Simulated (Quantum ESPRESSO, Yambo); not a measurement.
# LiH (Fm-3m): changed settings of a GW run in Yambo, part 2 of 2

A base run on LiH (Fm-3m), then changed inputs.

Yambo 5.3.0; PBE and many-body steps on it, plane waves. Known limits of the many-body steps: not at the basis limit.

So far. Step 5 (Core charge in Vxc): Against G0W0 in Yambo (8×8×8 mesh, 43 bands, screening to 176.9 eV, Godby-Needs plasmon pole), the gap moves by +0.000 eV. Step 6 (Damping of G): Against G0W0 in Yambo (8×8×8 mesh, 43 bands, screening to 176.9 eV, Godby-Needs plasmon pole), the gap moves by −0.0001 eV.

The database entry behind the starting cell differs from later determinations by our own check (the deuteride, about 0.2 % short), so it need not match the best structure at ambient conditions.

## (7) No random integration

Level of this step: G0W0 on PBE, plane waves, norm-conserving pseudopotentials (Yambo).

gw6.in

```
HF_and_locXC
gw0
dyson
ppa
em1d
rim_cut
RandQpts= 0
RandGvec= 1 RL
EXXRLvcs= 66 Ry
VXCRLvcs= 264 Ry
Chimod= "HARTREE"
% BndsRnXp
 1 | 43 |
%
NGsBlkXp= 13 Ry
% LongDrXp
 1 | 1 | 1 |
%
% GbndRnge
 1 | 43 |
%
DysSolver= "n"
ExtendOut
PPAPntXp= 27.21138 eV
% QPkrange
 21 | 21 | 1 | 4 |
 1 | 1 | 1 | 4 |
%
```

Launch:

```console
> OMP_NUM_THREADS=1 mpirun -n 4 yambo -F gw6.in -J gw6,gw1_W -C gw6 > gw6.log
```

The program printed:

```text
 Yambo, version 5.3.0

 [02] CORE Variables Setup
 =========================

  [... cell, symmetries and grids as in the set-up ...]

  [02.05] Energies & Occupations
  ==============================

  [X] === General ===
  [X] Electronic Temperature                        :  0.000000  0.000000 [eV K]
  [X] Bosonic    Temperature                        :  0.000000  0.000000 [eV K]
  [X] Finite Temperature mode                       : no
  [X] El. density                                   :  0.23671E+24 [cm-3]
  [X] Fermi Level                                   :  0.392909 [eV]

  [X] === Gaps and Widths ===
  [X] Conduction Band Min                           :  3.022038 [eV]
  [X] Valence Band Max                              :  0.000000 [eV]
  [X] Filled Bands                                  :  2
  [X] Empty Bands                                   :    3   43
  [X] Direct Gap                                    :  3.022038 [eV]
  [X] Direct Gap localized at k                     :  21
  [X] Indirect Gap                                  :  3.022038 [eV]
  [X] Indirect Gap between kpts                     :  21  21
  [X] Last valence band width                       :  5.253734 [eV]
  [X] 1st conduction band width                     :  12.45368 [eV]

 [03] Transferred momenta grid and indexing
 ==========================================

 IBZ Q-points                                      :  29
 BZ  Q-points                                      :   512

 K/Q-points units:
 rlu = crystal or reduced units; cc = cartesian coordinates; iku = interal k-units

 Q [ 1]         [rlu]:  0.000000  0.000000  0.000000
 Q [ 2]         [rlu]:  0.24483E-17  0.24483E-17  0.12500
 Q [ 3]         [rlu]:  0.25023E-16 -0.27323E-17  0.25000
[...]
Q [ 8]         [rlu]:  0.80210E-17  0.12500      0.37500
 Q [ 9]         [rlu]:  0.34410E-16  0.12500      0.50000
 Q [10]         [rlu]: -0.97931E-17  0.12500     -0.37500
     [... 17 further rows ...]
 Q [28]         [rlu]:  0.125000 -0.500000 -0.375000
 Q [29]         [rlu]:  0.250000 -0.500000 -0.250000

 [04] Dipoles
 ============

  [04.01] Setup: observables and procedures
  =========================================

 [05] Dynamic Dielectric Matrix (PPA)
 ====================================

   Sc/G bands                                       :    1   43
   Sc/G damping                                     :  0.100000 ev
   Sc bands terminator                              : no
   Sx RL components                                 :  1067

   QP @ state[ 1 ] K range                          :  1  1
   QP @ state[ 1 ] b range                          :   1   4
   QP @ state[ 2 ] K range                          :  21  21
   QP @ state[ 2 ] b range                          :   1   4
   GF energies kind                                 : Perdew, Burke & Ernzerhof(X)+Perdew, Burke & Ernzerhof(C)
   GF WF`s kind                                     : Perdew, Burke & Ernzerhof(X)+Perdew, Burke & Ernzerhof(C)
   Xs energies kind                                 : Perdew, Burke & Ernzerhof(X)+Perdew, Burke & Ernzerhof(C)
   Xs WF`s kind                                     : Perdew, Burke & Ernzerhof(X)+Perdew, Burke & Ernzerhof(C)

 [10] Game Over & Game summary
```

This step gave:

```
G0W0 gap on the points computed              : 4.869 eV
starting gap on the mesh                     : 3.022 eV
k of the valence top                         : 0, -0.5, -0.5
k of the conduction bottom                   : 0, -0.5, -0.5
least direct G0W0 gap on the computed points : 4.869 eV
Z at the valence top                         : 0.7857
Z at the conduction bottom                   : 0.8237
```

## (8) Exchange cutoff

gw7.in, as its differences from gw6.in of step 7:

```diff
@@ -6,5 +6,5 @@
 rim_cut
-RandQpts= 0
+RandQpts= 1000000
 RandGvec= 1 RL
-EXXRLvcs= 66 Ry
+EXXRLvcs= 16.5 Ry
 VXCRLvcs= 264 Ry
```

Launch:

```console
> OMP_NUM_THREADS=1 mpirun -n 4 yambo -F gw7.in -J gw7,gw1_W -C gw7 > gw7.log
```

The program printed:

```text
 Yambo, version 5.3.0

 [02] CORE Variables Setup
 =========================

  [... cell, symmetries and grids as in the set-up ...]

  [02.05] Energies & Occupations
  ==============================

  [X] === General ===
  [X] Electronic Temperature                        :  0.000000  0.000000 [eV K]
  [X] Bosonic    Temperature                        :  0.000000  0.000000 [eV K]
  [X] Finite Temperature mode                       : no
  [X] El. density                                   :  0.23671E+24 [cm-3]
  [X] Fermi Level                                   :  0.392909 [eV]

  [X] === Gaps and Widths ===
  [X] Conduction Band Min                           :  3.022038 [eV]
  [X] Valence Band Max                              :  0.000000 [eV]
  [X] Filled Bands                                  :  2
  [X] Empty Bands                                   :    3   43
  [X] Direct Gap                                    :  3.022038 [eV]
  [X] Direct Gap localized at k                     :  21
  [X] Indirect Gap                                  :  3.022038 [eV]
  [X] Indirect Gap between kpts                     :  21  21
  [X] Last valence band width                       :  5.253734 [eV]
  [X] 1st conduction band width                     :  12.45368 [eV]

 [03] Transferred momenta grid and indexing
 ==========================================

 IBZ Q-points                                      :  29
 BZ  Q-points                                      :   512

 K/Q-points units:
 rlu = crystal or reduced units; cc = cartesian coordinates; iku = interal k-units

 Q [ 1]         [rlu]:  0.000000  0.000000  0.000000
 Q [ 2]         [rlu]:  0.24483E-17  0.24483E-17  0.12500
 Q [ 3]         [rlu]:  0.25023E-16 -0.27323E-17  0.25000
[...]
Q [ 8]         [rlu]:  0.80210E-17  0.12500      0.37500
 Q [ 9]         [rlu]:  0.34410E-16  0.12500      0.50000
 Q [10]         [rlu]: -0.97931E-17  0.12500     -0.37500
     [... 17 further rows ...]
 Q [28]         [rlu]:  0.125000 -0.500000 -0.375000
 Q [29]         [rlu]:  0.250000 -0.500000 -0.250000

 [04] Coloumb potential Random Integration (RIM)
 ===============================================

 Summary of Coulomb integrals for non-metallic bands |Q|[au] RIM/Bare

 Q [1] 0.100000E-4 0.995870 * Q [2] 0.176719 1.064378
 Q [6] 0.204058 1.062849 * Q [12] 0.288581 1.025826
 Q [7] 0.338392 1.018699 * Q [3] 0.353439 1.016443
[...]
Q [26] 0.783699 1.003328 * Q [21] 0.816231 1.003325
 Q [28] 0.841352 1.003151 * Q [20] 0.865744 1.002775
 Q [29] 0.912574 1.002695

 [05] Dipoles
 ============

  [05.01] Setup: observables and procedures
  =========================================

 [06] Dynamic Dielectric Matrix (PPA)
 ====================================

   Sc/G bands                                       :    1   43
   Sc/G damping                                     :  0.100000 ev
   Sc bands terminator                              : no
   Sx RL components                                 :  169

   QP @ state[ 1 ] K range                          :  1  1
   QP @ state[ 1 ] b range                          :   1   4
   QP @ state[ 2 ] K range                          :  21  21
   QP @ state[ 2 ] b range                          :   1   4
   GF energies kind                                 : Perdew, Burke & Ernzerhof(X)+Perdew, Burke & Ernzerhof(C)
   GF WF`s kind                                     : Perdew, Burke & Ernzerhof(X)+Perdew, Burke & Ernzerhof(C)
   Xs energies kind                                 : Perdew, Burke & Ernzerhof(X)+Perdew, Burke & Ernzerhof(C)
   Xs WF`s kind                                     : Perdew, Burke & Ernzerhof(X)+Perdew, Burke & Ernzerhof(C)

 [11] Game Over & Game summary
```

This step gave:

| Item | Value |
| --- | --- |
| G0W0 gap on the points computed | 4.904 eV |
| starting gap on the mesh | 3.022 eV |
| k of the valence top | 0, -0.5, -0.5 |
| k of the conduction bottom | 0, -0.5, -0.5 |
| least direct G0W0 gap on the computed points | 4.904 eV |
| Z at the valence top | 0.7820 |
| Z at the conduction bottom | 0.8196 |

## (9) Only filled bands in the screening

gw8.in, as its differences from gw7.in of step 8:

```diff
@@ -8,3 +8,3 @@
 RandGvec= 1 RL
-EXXRLvcs= 16.5 Ry
+EXXRLvcs= 66 Ry
 VXCRLvcs= 264 Ry
@@ -12,3 +12,3 @@
 % BndsRnXp
- 1 | 43 |
+ 1 | 2 |
 %
```

Launch:

```console
> OMP_NUM_THREADS=1 mpirun -n 4 yambo -F gw8.in -J gw8 -C gw8 > gw8.log
```

The program printed:

```text
 Yambo, version 5.3.0

 [02] CORE Variables Setup
 =========================

  [... cell, symmetries and grids as in the set-up ...]

  [02.05] Energies & Occupations
  ==============================

  [X] === General ===
  [X] Electronic Temperature                        :  0.000000  0.000000 [eV K]
  [X] Bosonic    Temperature                        :  0.000000  0.000000 [eV K]
  [X] Finite Temperature mode                       : no
  [X] El. density                                   :  0.23671E+24 [cm-3]
  [X] Fermi Level                                   :  0.392909 [eV]

  [X] === Gaps and Widths ===
  [X] Conduction Band Min                           :  3.022038 [eV]
  [X] Valence Band Max                              :  0.000000 [eV]
  [X] Filled Bands                                  :  2
  [X] Empty Bands                                   :    3   43
  [X] Direct Gap                                    :  3.022038 [eV]
  [X] Direct Gap localized at k                     :  21
  [X] Indirect Gap                                  :  3.022038 [eV]
  [X] Indirect Gap between kpts                     :  21  21
  [X] Last valence band width                       :  5.253734 [eV]
  [X] 1st conduction band width                     :  12.45368 [eV]

 [03] Transferred momenta grid and indexing
 ==========================================

 IBZ Q-points                                      :  29
 BZ  Q-points                                      :   512

 K/Q-points units:
 rlu = crystal or reduced units; cc = cartesian coordinates; iku = interal k-units

 Q [ 1]         [rlu]:  0.000000  0.000000  0.000000
 Q [ 2]         [rlu]:  0.24483E-17  0.24483E-17  0.12500
 Q [ 3]         [rlu]:  0.25023E-16 -0.27323E-17  0.25000
[...]
QP @ state[ 2 ] K range:  21  21
 QP @ state[ 2 ] b range:   1   4

 [xc] Functional : Perdew, Burke & Ernzerhof(X)+Perdew, Burke & Ernzerhof(C)
 [xc] LIBXC used to calculate xc functional

 [xc] E_xc :  -2.052842 [Ha]
      E_xc :  -4.105684 [Ry]

  Local XC kind (lXC) : Perdew, Burke & Ernzerhof(X)+Perdew, Burke & Ernzerhof(C)
  Non-Local XC kind (nlXC) : Hartree-Fock

  Corrections @ K [1] :  [eV]
 <1|nlXC|1> = -39.69450 -0.81393E-18 <1|lXC|1> = -25.62566  0.13683E-17
 <2|nlXC|2> = -15.59523  0.43963E-17 <2|lXC|2> = -9.916458  0.18886E-15
 <3|nlXC|3> = -4.656641  0.41809E-19 <3|lXC|3> = -11.71818 -0.37757E-15
[...]
Corrections @ K [21] :  [eV]
[...]
<3|nlXC|3> = -3.748257 -0.18621E-18 <3|lXC|3> = -7.647619  0.70806E-16
 <4|nlXC|4> = -2.678139  0.10853E-17 <4|lXC|4> = -8.235377 -0.23599E-16

 [08] Dyson equation: Newton solver
 ==================================

  [08.01] G0W0 (W PPA)
  ====================

  [  GW  ] Bands range     :    1   43
  [GW/PPA] G damping       :  0.100000 [eV]

  QP @ state[ 1 ] K range:  1  1
  QP @ state[ 1 ] b range:   1   4
  QP @ state[ 2 ] K range:  21  21
  QP @ state[ 2 ] b range:   1   4

   Sc/G bands                                       :    1   43
   Sc/G damping                                     :  0.100000 ev
   Sc bands terminator                              : no
   Sx RL components                                 :  1067

   QP @ state[ 1 ] K range                          :  1  1
   QP @ state[ 1 ] b range                          :   1   4
   QP @ state[ 2 ] K range                          :  21  21
   QP @ state[ 2 ] b range                          :   1   4
   GF energies kind                                 : Perdew, Burke & Ernzerhof(X)+Perdew, Burke & Ernzerhof(C)
   GF WF`s kind                                     : Perdew, Burke & Ernzerhof(X)+Perdew, Burke & Ernzerhof(C)
   Xs energies kind                                 : Perdew, Burke & Ernzerhof(X)+Perdew, Burke & Ernzerhof(C)
   Xs WF`s kind                                     : Perdew, Burke & Ernzerhof(X)+Perdew, Burke & Ernzerhof(C)

 [11] Game Over & Game summary
```

The run ended normally, though the input holds a fault or crude settings.

The fault put into this input: only filled bands in the screening.

## (10) More bands than the database holds

gw9.in, as its differences from gw8.in of step 9:

```diff
@@ -12,3 +12,3 @@
 % BndsRnXp
- 1 | 2 |
+ 1 | 129 |
 %
@@ -19,3 +19,3 @@
 % GbndRnge
- 1 | 43 |
+ 1 | 129 |
 %
```

Launch:

```console
> OMP_NUM_THREADS=1 mpirun -n 4 yambo -F gw9.in -J gw9 -C gw9 > gw9.log
```

The program printed:

```text
 Yambo, version 5.3.0

 [02] CORE Variables Setup
 =========================

  [... cell, symmetries and grids as in the set-up ...]

  [02.05] Energies & Occupations
  ==============================

  [X] === General ===
  [X] Electronic Temperature                        :  0.000000  0.000000 [eV K]
  [X] Bosonic    Temperature                        :  0.000000  0.000000 [eV K]
  [X] Finite Temperature mode                       : no
  [X] El. density                                   :  0.23671E+24 [cm-3]
  [X] Fermi Level                                   :  0.392909 [eV]

  [X] === Gaps and Widths ===
  [X] Conduction Band Min                           :  3.022038 [eV]
  [X] Valence Band Max                              :  0.000000 [eV]
  [X] Filled Bands                                  :  2
  [X] Empty Bands                                   :    3   43
  [X] Direct Gap                                    :  3.022038 [eV]
  [X] Direct Gap localized at k                     :  21
  [X] Indirect Gap                                  :  3.022038 [eV]
  [X] Indirect Gap between kpts                     :  21  21
  [X] Last valence band width                       :  5.253734 [eV]
  [X] 1st conduction band width                     :  12.45368 [eV]

 [03] Transferred momenta grid and indexing
 ==========================================

 IBZ Q-points                                      :  29
 BZ  Q-points                                      :   512

 K/Q-points units:
 rlu = crystal or reduced units; cc = cartesian coordinates; iku = interal k-units

 Q [ 1]         [rlu]:  0.000000  0.000000  0.000000
 Q [ 2]         [rlu]:  0.24483E-17  0.24483E-17  0.12500
 Q [ 3]         [rlu]:  0.25023E-16 -0.27323E-17  0.25000
[...]
Q [ 8]         [rlu]:  0.80210E-17  0.12500      0.37500
 Q [ 9]         [rlu]:  0.34410E-16  0.12500      0.50000
 Q [10]         [rlu]: -0.97931E-17  0.12500     -0.37500
     [... 17 further rows ...]
 Q [28]         [rlu]:  0.125000 -0.500000 -0.375000
 Q [29]         [rlu]:  0.250000 -0.500000 -0.250000

 [04] Coloumb potential Random Integration (RIM)
 ===============================================

  [04.01] RIM initialization
  ==========================

  * Diagonal components only detected *

  8 x (sBL volume)        :  0.033988 [a.u.]
  sBZ random points       :  1000000
  Points outside the sBZ  :   7999624
  RL volume               :  2.175203 [a.u.]
  Integrated volume       :  2.175305 [a.u.]

  [04.02] RIM integrals
  =====================

  Gamma point sphere radius             :  0.058757 [a.u.]
  Points outside the sphere             :   799635
  [Int_sBZ(q=0) 1/q^2]*(Vol_sBZ)^(-1/3) =:  7.763403
                                 should be <:  7.795600

  Summary of Coulomb integrals for non-metallic bands |Q|[au] RIM/Bare

  Q [1] 0.100000E-4 0.995870 * Q [2] 0.176719 1.064378
  Q [6] 0.204058 1.062849 * Q [12] 0.288581 1.025826

[ERROR] STOP signal received while in[05.01] Setup: observables and procedures
[ERROR] Error in parallel wf distribution (Dipole ic)
```

The run stopped with an error.

The program's words: [ERROR] STOP signal received while in[05.01] Setup: observables and procedures [ERROR] Error in parallel wf distribution (Dipole ic)

The fault put into this input: more bands than the database holds.

## (11) The runs together

```tsv
run	mesh	bands	screening cutoff (eV)	DFT gap (eV)	gap on the mesh (eV)	direct (eV)
base	8×8×8	43	176.9	3.022	4.912	4.912
scissors in G	8×8×8	43	176.9	3.022	5.024	5.024
more G vectors in the random integration	8×8×8	43	176.9	3.022	4.912	4.912
core charge in Vxc	8×8×8	43	176.9	3.022	4.912	4.912
damping of G	8×8×8	43	176.9	3.022	4.912	4.912
no random integration	8×8×8	43	176.9	3.022	4.869	4.869
exchange cutoff	8×8×8	43	176.9	3.022	4.904	4.904
```

## (12) What came out

* base: 4.912 eV
* scissors in G: 5.024 eV
* more G vectors in the random integration: 4.912 eV
* core charge in Vxc: 4.912 eV
* damping of G: 4.912 eV
* no random integration: 4.869 eV
* exchange cutoff: 4.904 eV
* known limits: not at the basis limit

**Reading.** Scissors in G: +0.112 eV against base (keys changed: GfnQP_E). More G vectors in the random integration: no change against base (keys changed: RandGvec and QpgFull; the shift is their joint effect). Core charge in Vxc: no change against base (keys changed: UseNLCC). Damping of G: no change against base (keys changed: GDamping). No random integration: −0.043 eV against base (keys changed: RandQpts). Exchange cutoff: −0.008 eV against base (keys changed: EXXRLvcs). Bands and cutoff are finite, so the gap is not at the basis limit. The miss can reach some tenths of an eV and take either sign; the mesh is an error of its own. In the G0W0 runs levels were corrected at 2 k points alone, so a gap called «on the mesh» is the least over those, and an edge elsewhere would be missed.

[Paths, hosts, dates, memory and timing lines, banners, echoed tables and standing remarks are left out of the program output.]

[Logs are printed without paths, hosts, clocks, repeated set-up lines and the standing remarks that a program may print on its own settings, such as how far it seeks lower states.]

[Runs of the session that timed out or met a known fault of the program may be left out.]

[Hosts, paths, dates, database ids (printed as entryN), source tags and the programs' standing remarks are cut or masked in the printed files.]

[This study's Quantum ESPRESSO runs used version 7.5.]
